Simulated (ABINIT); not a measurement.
Related calculations, starting from InP (F-43m).

```
In P
1.0
     0.00000    2.93435    2.93435
     2.93435    0.00000    2.93435
     2.93435    2.93435    0.00000
In P
1 1
Direct
  0.00000 0.00000 0.00000
  0.25000 0.25000 0.25000
```

The cell and positions come from the Crystallography Open Database and are kept as given unless a step says otherwise.

One G0W0 run on LDA (4×4×4 mesh, 187 bands, screening to 179.6 eV, Godby-Needs plasmon pole) corrected all points of the mesh. The rows give the highest filled level at some of them and its correction, each set counted from its own valence top. Program: ABINIT 10.8.3.

```tsv
k point	LDA level (eV)	correction (eV)
(-0.250, 0.500, 0.250)	-2.958	0.055
(0.500, 0.500, 0.000)	-2.345	0.012
(0.250, 0.250, 0.000)	-1.43	0.038
(-0.250, 0.250, 0.000)	-1.041	0.028
(0.250, 0.000, 0.000)	-0.567	0.025
Γ	0	0.000
```

Q: Fit the values against the LDA level by a straight line and predict the withheld point, (0.500, 0.250, 0.000) (LDA level = -1.761). How good is the prediction?

Least squares: the means are x = -1.39 and y = 0.026 eV; Σ(x − x̄)(y − ȳ) = -0.0696 and Σ(x − x̄)² = 6.105, so the slope is -0.0114.

correction: 0.011 −0.01140 x eV, with an r.m.s. residual of 0.013 eV. It predicts 0.031 eV; the run gave 0.025 eV, a miss of −0.006 eV, 11 % of the range of the series. The form holds roughly.

A rigid shift has slope zero. Here the highest filled band is squeezed by 1.1 %, and over these points the correction spans 0.06 eV.

Limits: not at the basis limit; screening runs away on this mesh; no spin-orbit coupling; coarse k mesh.

Measured cost of this study's runs, whether or not they are used above (ABINIT, LDA, InP, 2 atoms, cutoff 33 Ha), all on 8 MPI ranks of Arm Neoverse N1, shared host:

| run | k-mesh | bands | screening cutoff | frequencies | wall time |
| --- | --- | --- | --- | --- | --- |
| SCF | 6×6×6 | – | – | – | 12 s |
| states at fixed density | 4×4×4 | 195 | – | – | 47 s |
| screening | 4×4×4 | 187 | 6.6 Ha | plasmon pole | 85 s |
| G0W0 self-energy | 4×4×4 | 187 | 6.6 Ha | plasmon pole | 5.9 min |

Each time is that of one step. Some steps read the files of earlier runs, which need not all be listed here.

[Paths, hosts, dates, memory and timing lines, banners, echoed tables and standing remarks are left out of the program output.]

[Logs are printed without paths, hosts, clocks, repeated set-up lines and the standing remarks that a program may print on its own settings, such as how far it seeks lower states.]

[Runs of the session that timed out or met a known fault of the program may be left out.]

[Hosts, paths, dates, database ids (printed as entryN), source tags and the programs' standing remarks are cut or masked in the printed files.]

[G0W0 gaps are taken among the corrected bands and points alone; a level outside them can change the order at an edge.]

[Where the unnamed code stands beside ABINIT at settings called matched, ABINIT's density can come from a denser mesh and the files from another edition; pairs whose starting gaps differed by over 0.03 eV were left out, so agreement reads better than it is.]
